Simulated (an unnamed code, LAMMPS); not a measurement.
**Liquid 1,3,5-triphenylbenzene at 473 K (84 atoms): a short ab initio trajectory**

Aim: follow liquid 1,3,5-triphenylbenzene at 473 K (84 atoms) for a short time with forces from DFT, then look at structure and electrons in the last frame.

Program: the unnamed code. Level of theory: Kohn-Sham DFT, PBE+D4, PAW (set soft_2), plane waves. Results are calculated unless marked as measured.

Measured values to set the calculation against. Mo K-alpha wide-angle X-ray scattering in transmission on the liquid in a heated cell, with the C-H distance assigned from a maximum of the differential radial distribution function (“X-ray diffraction study of structure and molecular correlations in   liquid 1,3,5triphenylbenzene at 473 K”, 2019, arxiv:1908.02165): nearest C–H distance 1.1 Å at 473 K; nearest C–C distance 1.38 Å at 473 K.

Report form: the programs' logs are mostly left out.

**1. Set-up**

The cell holds 84 atoms: 48 C and 36 H. Cell: a = 9.960 Å, b = 9.960 Å, c = 9.960 Å, α = 90.0°, β = 90.0°, γ = 90.0°. 2 1,3,5-triphenylbenzene placed at random, at 1.03 g/cm³; overlaps pushed apart, then 10 ps at 573 K with MMFF94 bonds, angles, torsions, charges and radii (Halgren, J. Comput. Chem. 17, 490 (1996)) in harmonic and 12-6 forms. Snapshot after 20 ps at 473 K and fixed volume.

Limits known from the start: The network of contacts between molecules at the start is that of the classical potential that made the cell. The density was typed from a rule of thumb and may lie off the real one at this temperature. Sampling is at Γ alone, for a cell whose shortest periodic width is 10 Å.

**2. The classical run that made the cell**

A classical potential supplies the starting structure, since it reaches far longer times than DFT.

This step: classical MD, MMFF94 bonds, angles, torsions, charges and radii (Halgren, J. Comput. Chem. 17, 490 (1996)) in harmonic and 12-6 forms (LAMMPS 22 Jul 2025 - Update 4).

Input file in.lmp:

```
# liquid 1,3,5-triphenylbenzene
units real
atom_style full
boundary p p p
bond_style harmonic
angle_style harmonic
dihedral_style opls
improper_style harmonic
special_bonds lj 0 0 0.5 coul 0 0 0.75
read_data data.lmp
neigh_modify delay 0 every 1 check yes one 4000
comm_modify cutoff 12.0
timestep 0.5
thermo_style custom step time temp pe press density
thermo_modify norm yes
# push overlapping molecules apart
pair_style soft 2.6
pair_coeff * * 0.0
variable a equal ramp(1,60)
fix ad all adapt 1 pair soft a * * v_a
velocity all create 573 80838 mom yes dist gaussian
fix lim all nve/limit 0.03
fix lan all langevin 573 573 50 80839 zero yes
thermo 1000
run 3000 post no
unfix ad
pair_style lj/cut/coul/long 9.0
pair_modify mix arithmetic tail yes
pair_coeff 1 1 0.0678 3.5860   # C
pair_coeff 2 2 0.0216 2.5400   # H
kspace_style pppm 1.0e-4
thermo 100
minimize 1e-5 1e-3 300 3000
reset_timestep 0
# [... 14 lines left out ...]
compute msd all msd com yes
thermo 5000
fix md all nvt temp 473 473 100
run 20000 post no
print "== T473: mean square displacement over the hold $(c_msd[4]:%.2f) A^2"
unfix md
uncompute msd
write_dump all custom T473.dump id type xs ys zs modify sort id
```

Command:

```
$ lmp -in in.lmp -log none -nocite
```

The input also reads data.lmp (atoms, bonds and types; not printed here).

**3. Single point at the start**

The forces at the start show how far the geometry lies from a minimum of this functional.

Input file input.yaml:

```yaml
crystal:
  lattice:
    - [9.95972, 0.0, 0.0]
    - [0.0, 9.95972, 0.0]
    - [0.0, 0.0, 9.95972]
  atoms:
    - { symbol: C, position: [0.09287, 0.05782, 0.83815] }
    - { symbol: C, position: [0.1587, 0.17194, 0.78192] }
    - { symbol: C, position: [0.15014, 0.28962, 0.84827] }
    - { symbol: C, position: [0.09386, 0.30164, 0.97508] }
    - { symbol: C, position: [0.03266, 0.18879, 0.02235] }
    - { symbol: C, position: [0.01731, 0.06785, 0.95548] }
    - { symbol: C, position: [0.95028, 0.94997, 0.01156] }
    - { symbol: C, position: [0.91226, 0.9403, 0.14074] }
[... 72 atom lines left out ...]
    - { symbol: H, position: [0.18694, 0.81365, 0.52689] }
    - { symbol: H, position: [0.30274, 0.64423, 0.67609] }
    - { symbol: H, position: [0.45708, 0.4854, 0.57389] }
    - { symbol: H, position: [0.36786, 0.36032, 0.19688] }
kpoints:
  mp_grid: { grid: [1, 1, 1] }
hamiltonian:
  xc: pbe
  dispersion: d4
scf:
  occupations: { method: gaussian, width: 0.05 }
output:
  forces: true
```

Command:

```
$ dft run input.yaml --threads 4 --pin off --max-ram 8192MiB --backend cpu --events-out ev --progress --plain --runs-dir out
```

It took 4.5 s on 4 threads of Arm Neoverse V2, shared host; peak memory 0.91 GiB.

The run gave:

```yaml
free_energy: -12616.6322 eV
free_energy_per_atom: -150.1980 eV/atom
scf_cycles: 9
r_m_s_force_component: 1.323 eV/Å
longest_force: 5.682 eV/Å
fermi_energy: 1.351 eV
```

The r.m.s. force component of 1.3 eV/Å sets the starting point.

Length of the force by element:

```tsv
element	coordination	atoms	mean length of the force (eV/Å)	spread	least	most
C	all	48	2.54	1.19	0.568	5.68
H	all	36	1.04	0.852	0.198	4.65
```

**4. Dynamics at 473 K**

A Nosé–Hoover thermostat steers the temperature while disturbing the dynamics little. The time step is 0.5 fs, short enough for the stretching of bonds to hydrogen.

Changes to input.yaml since step 3:

```diff
@@ -16 +16,8 @@
   forces: true
+md:
+  timestep: 0.5
+  n_steps: 800
+  ensemble: nvt_nose_hoover
+  temperature: 473
+  initial_velocities: maxwell_boltzmann
+  seed: 383
```

Wall time 42 min (4 threads); peak memory 0.97 GiB.

The program notes that it switched symmetry off.

Rows from the run:

```tsv
time (fs)	T (K)	potential (meV/atom)	conserved (meV/atom)
0.0	473	0.0	0.00
26.5	488	-2.5	-0.04
53.5	489	-4.0	-0.08
80.0	457	-1.3	-0.05
106.5	509	-9.9	-0.10
133.5	431	-1.9	-0.05
160.0	452	-6.5	-0.07
186.5	426	-5.5	-0.07
213.5	401	-4.6	-0.06
240.0	445	-12.9	-0.08
266.5	418	-12.5	-0.11
293.5	432	-16.8	-0.11
320.0	435	-19.1	-0.11
346.5	348	-9.0	-0.12
373.5	443	-21.0	-0.11
400.0	391	-13.0	-0.11
```

Mean square displacement from the first frame to the last: C 0.28 Å², H 0.55 Å².

Table of mean square displacement by time lag:

```tsv
time lag (fs)	C (Å²)	H (Å²)
0.5	2.5e-5	2.6e-4
8.5	0.00584	0.0452
17.0	0.0157	0.0990
25.0	0.0235	0.0996
42.0	0.0414	0.130
50.0	0.0514	0.166
58.5	0.0624	0.188
67.0	0.0731	0.201
75.0	0.0841	0.221
83.5	0.0951	0.247
91.5	0.104	0.269
108.5	0.126	0.315
116.5	0.138	0.347
125.0	0.151	0.385
133.5	0.165	0.410
141.5	0.178	0.425
150.0	0.190	0.450
158.0	0.201	0.480
175.0	0.230	0.539
183.0	0.245	0.558
191.5	0.258	0.585
200.0	0.270	0.615
```

The drift taken off is the plain mean over atoms, not the centre of mass, so with hydrogen in the cell the heavy atoms' values at short lags are too large.

Over the second half of 400 fs the temperature averages 416 K with swings of 31 K r.m.s. The conserved energy stays within 0.16 meV/atom, peak to peak. From first frame to last H has the largest mean square displacement, 0.55 Å² at the end; the farthest move is 1.58 Å. The run spans 0.40 ps, too short for its means to be equilibrium values.

**5. Local order late in the run**

The g(r) is a mean over the second half; what follows it is taken at the last frame.

Bonds before and after, by the cutoffs listed below:

```tsv
pair	bonds before	bonds after	mean before (Å)	mean after (Å)	spread before (Å)	spread after (Å)
C-C	54	54	1.396	1.401	0.039	0.036
C-H	36	36	1.083	1.087	0.032	0.031
```

Density 1.03 g/cm³, 11.76 Å³ an atom.

Mean of 14 frames. g(r), total and by pair (bins of 0.1 Å):

```tsv
r (Å)	total	C-C	C-H	H-H
0.95	0.00	0.00	0.00	0.00
1.05	4.14	0.00	8.45	0.00
1.15	2.59	0.00	5.29	0.00
1.25	0.00	0.00	0.00	0.00
1.35	2.83	8.67	0.00	0.00
1.45	3.05	9.35	0.00	0.00
1.55	0.18	0.54	0.00	0.00
1.65	0.01	0.02	0.00	0.03
1.75	0.03	0.00	0.00	0.17
1.85	0.05	0.00	0.00	0.28
1.95	0.07	0.00	0.04	0.25
2.05	0.65	0.00	1.27	0.13
2.15	2.08	0.00	4.14	0.28
2.25	0.92	0.06	1.54	0.80
2.35	0.92	1.85	0.12	1.38
2.45	1.91	4.48	0.16	2.02
2.55	1.13	1.59	0.43	2.18
2.65	0.78	0.35	0.88	1.27
2.75	1.00	1.01	0.95	1.14
2.85	0.89	0.91	0.87	0.94
2.95	0.62	0.23	0.80	0.83
3.05	0.54	0.24	0.64	0.79
3.15	0.53	0.24	0.65	0.72
3.25	0.58	0.18	0.79	0.72
3.35	1.11	0.19	1.90	0.63
3.45	1.17	0.30	1.90	0.76
3.55	0.72	0.44	0.92	0.70
3.65	0.79	0.77	0.80	0.82
3.75	1.06	1.33	0.99	0.78
3.85	1.25	1.13	1.52	0.72
3.95	1.09	0.84	1.30	0.97
4.05	0.83	0.65	0.88	1.03
4.15	0.94	0.81	0.90	1.30
4.25	1.13	1.12	0.90	1.75
4.35	1.16	1.16	0.94	1.74
4.45	1.07	1.23	0.96	1.09
4.55	0.98	1.10	0.94	0.87
4.65	1.05	0.96	1.12	1.01
4.75	1.06	1.09	1.11	0.88
4.85	1.08	1.25	1.00	0.98
4.95	1.15	1.33	1.03	1.17
```

Bonds by pair of elements; cutoffs follow the first minimum of g(r), held within bounds set by covalent radii, and pairs that aren't listed don't count as bonded:

```tsv
pair A-B	cutoff (Å)	bonds	mean length (Å)	spread (Å)	shortest (Å)	B about A	A about B
C-C	1.85	54	1.40	0.036	1.33	2.25	2.25
C-H	1.34	36	1.09	0.031	1.02	0.75	1
```

How many atoms have how many bonded neighbours:

```tsv
element	mean	1	3
C	3	0	48
H	1	36	0
```

Bond angles, per cent of each kind in bins of 5°:

```tsv
angle (°)	C-C-C	C-C-H
105–110	0.0	4.2
110–115	4.2	11.1
115–120	45.8	34.7
120–125	45.8	36.1
125–130	4.2	12.5
130–135	0.0	1.4
```

Bond angles (no mean is given where the spread exceeds 20°):

```tsv
angle	count	mean (°)	spread (°)
C-C-C	72	120	2.8
C-C-H	72	120	4.9
```

Rings of the network by King's shortest-path rule, up to 12 atoms, one path for each pair of neighbours; H, halogens, alkali and alkaline-earth atoms are left out, and the last column divides by all other atoms, bonded or not:

```tsv
ring size (atoms)	rings	per network atom
6	8	0.167
```

For some of the pairs, g(r) has its first main peak near 1.4 Å (C-C), 1.1 Å (C-H) and 2.5 Å (H-H). By these cutoffs all C atoms have 3 and all H atoms have 1 bonded neighbour. The C-C-C angle averages 120° with a spread of 3°. All rings counted have 6 atoms.

**6. Single point at the last frame**

The last frame is solved again with fuller output, to read the electronic structure of a thermally displaced geometry.

Input file input.yaml:

```yaml
crystal:
  lattice:
    - [9.95972, 0.0, 0.0]
    - [0.0, 9.95972, 0.0]
    - [0.0, 0.0, 9.95972]
  atoms:
    - { symbol: C, position: [0.09553, 0.04125, 0.86386] }
    - { symbol: C, position: [0.15892, 0.16212, 0.82476] }
    - { symbol: C, position: [0.15471, 0.27562, 0.90811] }
    - { symbol: C, position: [0.10122, 0.25398, 0.03101] }
    - { symbol: C, position: [0.04372, 0.14197, 0.07956] }
    - { symbol: C, position: [0.03814, 0.03347, 0.99115] }
    - { symbol: C, position: [0.96184, 0.91395, 0.0324] }
    - { symbol: C, position: [0.90051, 0.9101, 0.15852] }
[... 72 atom lines left out ...]
    - { symbol: H, position: [0.17904, 0.82719, 0.48054] }
    - { symbol: H, position: [0.32862, 0.70151, 0.64866] }
    - { symbol: H, position: [0.48387, 0.54252, 0.57538] }
    - { symbol: H, position: [0.38758, 0.37044, 0.16243] }
kpoints:
  mp_grid: { grid: [1, 1, 1] }
hamiltonian:
  xc: pbe
  dispersion: d4
scf:
  occupations: { method: gaussian, width: 0.05 }
output:
  forces: true
  stress: true
  populations: true
  dos:
    method: { smearing: { sigma: 0.1 } }
    de: 0.1
    projected: { site_lists: { C: [C], H: [H] } }
  eigenvalues: true
  write_density: true
  write_potential: true
  volumetric_format: npy
```

It took 7.9 s on 4 threads; peak memory 0.93 GiB; 30 s of CPU time.

The program notes that the exchange-correlation potential is rough where the density is thin.

The run gave:

- free energy: -12617.7253 eV
- free energy per atom: -150.2110 eV/atom
- SCF cycles: 9
- pressure: 2.33 GPa
- r.m.s. force component: 1.002 eV/Å
- longest force: 4.647 eV/Å
- Fermi energy: 1.334 eV
- gap (highest filled to lowest empty level): 3.132 eV
- spilling of the projection: 0.01226

Length of the force by element:

```tsv
element	coordination	atoms	mean length of the force (eV/Å)	spread	least	most
C	all	48	1.85	0.825	0.366	4.65
H	all	36	1.08	0.613	0.128	2.99
```

Löwdin charges by element (they lack the spilled electrons, 0.033 e an atom on average):

```tsv
element	coordination	atoms	mean charge (e)	spread	least	most
C	all	48	-0.0864	0.0781	-0.157	0.0648
H	all	36	0.193	0.0135	0.163	0.225
```

States in the cell by windows of 1 eV, zero at the Fermi level; the larger projections on atomic orbitals stand beside the total:

```tsv
from (eV)	to (eV)	total	C p	H s	C s
-18	-17	11.9	2.4	0.8	8.5
-17	-16	0.2	0.1	0.0	0.1
-16	-15	8.3	2.5	0.5	5.2
-15	-14	16.5	4.6	1.7	9.9
-14	-13	7.1	2.3	0.6	4.0
-13	-12	0.4	0.2	0.0	0.1
-12	-11	18.5	10.2	2.1	5.8
-11	-10	10.8	6.3	1.4	3.0
-10	-9	6.3	4.3	1.1	0.7
-9	-8	12.7	8.3	3.0	1.2
-8	-7	22.6	16.3	3.7	2.2
-7	-6	28.6	21.9	5.5	0.9
-6	-5	17.1	14.8	1.9	0.2
-5	-4	24.1	18.9	4.8	0.2
-4	-3	11.3	9.7	1.4	0.1
-3	-2	20.7	20.4	0.1	0.2
-2	-1	7.0	6.9	0.0	0.1
-1	1	0.0	0.0	0.0	0.0
1	2	5.2	4.8	0.1	0.1
2	3	21.0	17.5	1.1	0.5
3	4	11.6	7.4	1.3	0.6
4	5	10.7	1.6	3.0	1.0
```

Between -19 and -18 eV lie 4 more states.

The levels nearest the highest filled one (over half full), pooled over k-points and spins:

```tsv
level less the highest filled one (eV)	occupation
-0.646	2
-0.584	2
-0.422	2
-0.309	2
-0.249	2
0	2
3.13	0
3.40	0
3.59	0
3.63	0
3.90	0
3.91	0
```

Valence density in the ab plane at fractional z = 0.449, with atoms of C and H within 0.2 Å of it. It is the smooth field of the valence electrons, not physical close to the nuclei.

Values in e/Å³, 13 rows by 16 columns, each cell a mean:
```
0.0 0.0 0.0 0.0 0.0 0.0 0.1 1.0 1.4 1.1 0.5 0.1 0.0 0.0 0.0 0.0
0.0 0.0 0.2 0.4 0.2 0.1 0.1 0.3 1.0 1.5 0.7 0.2 0.3 0.4 0.1 0.0
0.0 0.0 0.4 1.3 1.4 0.6 0.1 0.1 0.2 0.3 0.2 0.3 1.2 1.6 1.0 0.3
0.0 0.0 0.1 0.7 1.4 0.8 0.3 0.1 0.0 0.0 0.0 0.2 0.6 1.1 1.2 0.5
0.0 0.0 0.0 0.1 0.3 0.4 0.7 0.6 0.1 0.0 0.0 0.0 0.1 0.1 0.1 0.1
0.0 0.1 0.1 0.1 0.1 0.3 1.3 1.3 0.3 0.1 0.1 0.3 0.1 0.0 0.0 0.1
0.3 0.5 0.8 0.5 0.1 0.1 0.3 0.3 0.1 0.1 0.4 0.8 0.2 0.0 0.1 0.3
0.6 1.3 1.2 0.3 0.1 0.0 0.0 0.0 0.0 0.1 0.2 0.2 0.1 0.1 0.2 0.4
0.2 1.0 1.8 0.9 0.3 0.0 0.0 0.0 0.0 0.0 0.1 0.1 0.1 0.2 0.3 0.2
0.7 1.4 1.7 1.1 0.4 0.1 0.0 0.0 0.0 0.0 0.0 0.0 0.0 0.2 0.5 0.6
1.7 1.8 0.8 0.2 0.1 0.0 0.0 0.0 0.0 0.0 0.0 0.0 0.0 0.2 0.7 1.2
0.6 1.2 0.4 0.0 0.0 0.0 0.0 0.0 0.0 0.0 0.0 0.0 0.0 0.2 0.3 0.3
0.1 0.2 0.1 0.0 0.0 0.0 0.0 0.1 0.2 0.1 0.1 0.0 0.0 0.0 0.1 0.0
```
Columns run along a (10.0 Å), rows up along b (10.0 Å). Atoms in or near the plane, at fractional coordinates: C at (0.82, 0.78), C at (0.57, 0.91), H at (0.92, 0.74), H at (0.47, 0.95), C at (0.06, 0.19), C at (0.15, 0.29), C at (0.26, 0.76), H at (0.71, 0.51).

Electrostatic potential energy in the ab plane at fractional z = 0.449, with atoms of C and H within 0.2 Å of it. With pseudopotentials it is smooth inside the atoms' cores, unlike the true potential.

Ten even steps from '0' (-45 eV) to '9' (6 eV), each cell a mean:
```
9999999999996266579999999999
9999999999996340028999999999
9999999999999850027999999999
9999767789999985578998767999
9999763127999999999986102789
9999971005899999999996001448
9999984137899999999998546438
9999998888889999999999999989
9999999998866899999999999999
9999999999732689999999999999
9999999999744699999879999999
9999868999988899999438999999
8865668999999999999879999998
8610489999999999999999999988
8732589999999999999999999999
9874248999999999999999999999
9871005799999999999999999999
8762026789999999999999999888
5114678999999999999999998645
3003899999999999999999998645
6326899999999999999999999888
9866899999999999999999999999
9988999999999999999999999999
9999999999999899999999999999
```
Columns run along a (10.0 Å; values clipped at the 3rd and 97th percentile), rows up along b (10.0 Å). Atoms in or near the plane, at fractional coordinates: C at (0.82, 0.78), C at (0.57, 0.91), H at (0.92, 0.74), H at (0.47, 0.95), C at (0.06, 0.19), C at (0.15, 0.29), C at (0.26, 0.76), H at (0.71, 0.51).

Mean Löwdin charges: C -0.09, H +0.19 e (they miss 1.2 % of the electrons, so they add up to more than the cell's charge). The largest share in the top eV of filled states is C p (99 % of the projected weight), and in the lowest eV of empty states C p (96 % of the projected weight).

Local excerpt of 8 atoms (numbers count through the whole input) about C55, which bears the longest force; x, y, z are measured from there.

```tsv
atom	x	y	z	distance (Å)	bonds	Löwdin charge (e)	Fx	Fy	Fz (eV/Å)
C55	0.00	0.00	0.00	0.00	3	-0.16	-4.21	0.52	-1.90
H75	0.97	-0.14	0.29	1.02	1	0.23	2.80	-0.21	1.03
C54	-0.89	-1.08	-0.10	1.40	3	-0.13	1.39	0.03	0.28
C56	-0.48	1.24	-0.49	1.41	3	-0.12	0.71	-0.27	0.50
H76	0.32	1.99	-0.46	2.06	1	0.19	-0.74	0.50	-0.20
H74	-0.53	-2.05	0.23	2.13	1	0.19	-0.13	-0.41	0.12
C53	-2.14	-0.95	-0.66	2.43	3	-0.13	-1.68	-1.09	-0.04
C57	-1.80	1.45	-0.95	2.50	3	-0.15	1.22	-1.46	0.35
```

The column of bonds counts only the pairs C-C within 1.85 Å, C-H within 1.34 Å; other neighbours, such as metal atoms beside each other in a compound, aren't counted, and periodic images can show an atom twice.

**7. Other settings**

Changed here: basis.ecutwfc = "400 eV", scf.occupations.method = "cold" and scf.occupations.width = 0.3.

input.yaml, the sections that differ from step 6:

```yaml
scf:
  occupations: { method: cold, width: 0.3 }
output:
  forces: true
  stress: true
  populations: true
  dos:
    method: { smearing: { sigma: 0.08 } }
    de: 0.1
    projected: { site_lists: { C: [C], H: [H] } }
  eigenvalues: true
basis:
  ecutwfc: "400 eV"
# crystal, kpoints, hamiltonian: as in step 6
```

It took 7.2 s on 4 threads; peak memory 0.89 GiB; 27 s of CPU time.

The program notes that the cutoff lies under the one recommended for these potentials.

Forces differ from those of the single point at the last frame by 3.1 meV/Å r.m.s., 0.31 % of their size; the energy by +2.6 meV/atom.

**8. Summary of results**

- mean temperature, second half: 415.7 K
- temperature swing, second half: 31.42 K
- slope of the conserved energy against time, by least squares: -0.1808 meV/atom/ps
- free energy per atom: -150.2110 eV/atom
- pressure: 2.33 GPa
- r.m.s. force component: 1.002 eV/Å
- gap (highest filled to lowest empty level): 3.132 eV
- wall time of the 4 DFT runs: 42 min

**Reading.** Over the second half of 400 fs the temperature averages 416 K with swings of 31 K r.m.s. The conserved energy stays within 0.16 meV/atom, peak to peak. The run spans 0.40 ps, too short for its means to be equilibrium values. Counting bonds as in the table, all C atoms have 3 and all H atoms have 1 bonded neighbour. Between filled and empty levels lie 3.13 eV (at Γ alone); a semilocal functional tends to put such gaps too low. In a disordered cell it changes from sample to sample and from frame to frame.

What to keep in mind: The network of contacts between molecules at the start is that of the classical potential that made the cell; DFT moved the atoms only locally, and no bond changed. The pressure of 2.3 GPa is that of one thermal frame at a volume set beforehand, without the kinetic term and with the strain of bonds inside molecules.

Calculation beside experiment:

```tsv
quantity	measured	this cell	difference	method of the measurement
nearest C–H distance	1.1 Å	1.09 Å	-1.2 %	X-ray diffraction (DRDF maximum)
nearest C–C distance	1.38 Å	1.40 Å	+1.5 %	X-ray diffraction (DRDF maximum)
```

The cell differs from the measured distances by up to 1.5 %. Distances of this cell are positions of the first main peak of g(r), or bond means where the peak is narrow; means over all bonds within a cutoff lie farther out for broad shells. The network comes from the model that made the cell; DFT moved the atoms only locally, and no bond changed.

[Logs are printed without paths, hosts, clocks, repeated set-up lines and the standing remarks that a program may print on its own settings, such as how far it seeks lower states.]

[Hosts, paths, dates, database ids (printed as entryN), source tags and the programs' standing remarks are cut or masked in the printed files.]

[The MMFF94 radii named for the starting cell were scaled by 0.96; in molecules described by MMFF94, hydrogen bound to N, O or S took a small fixed 12-6 site in their place.]
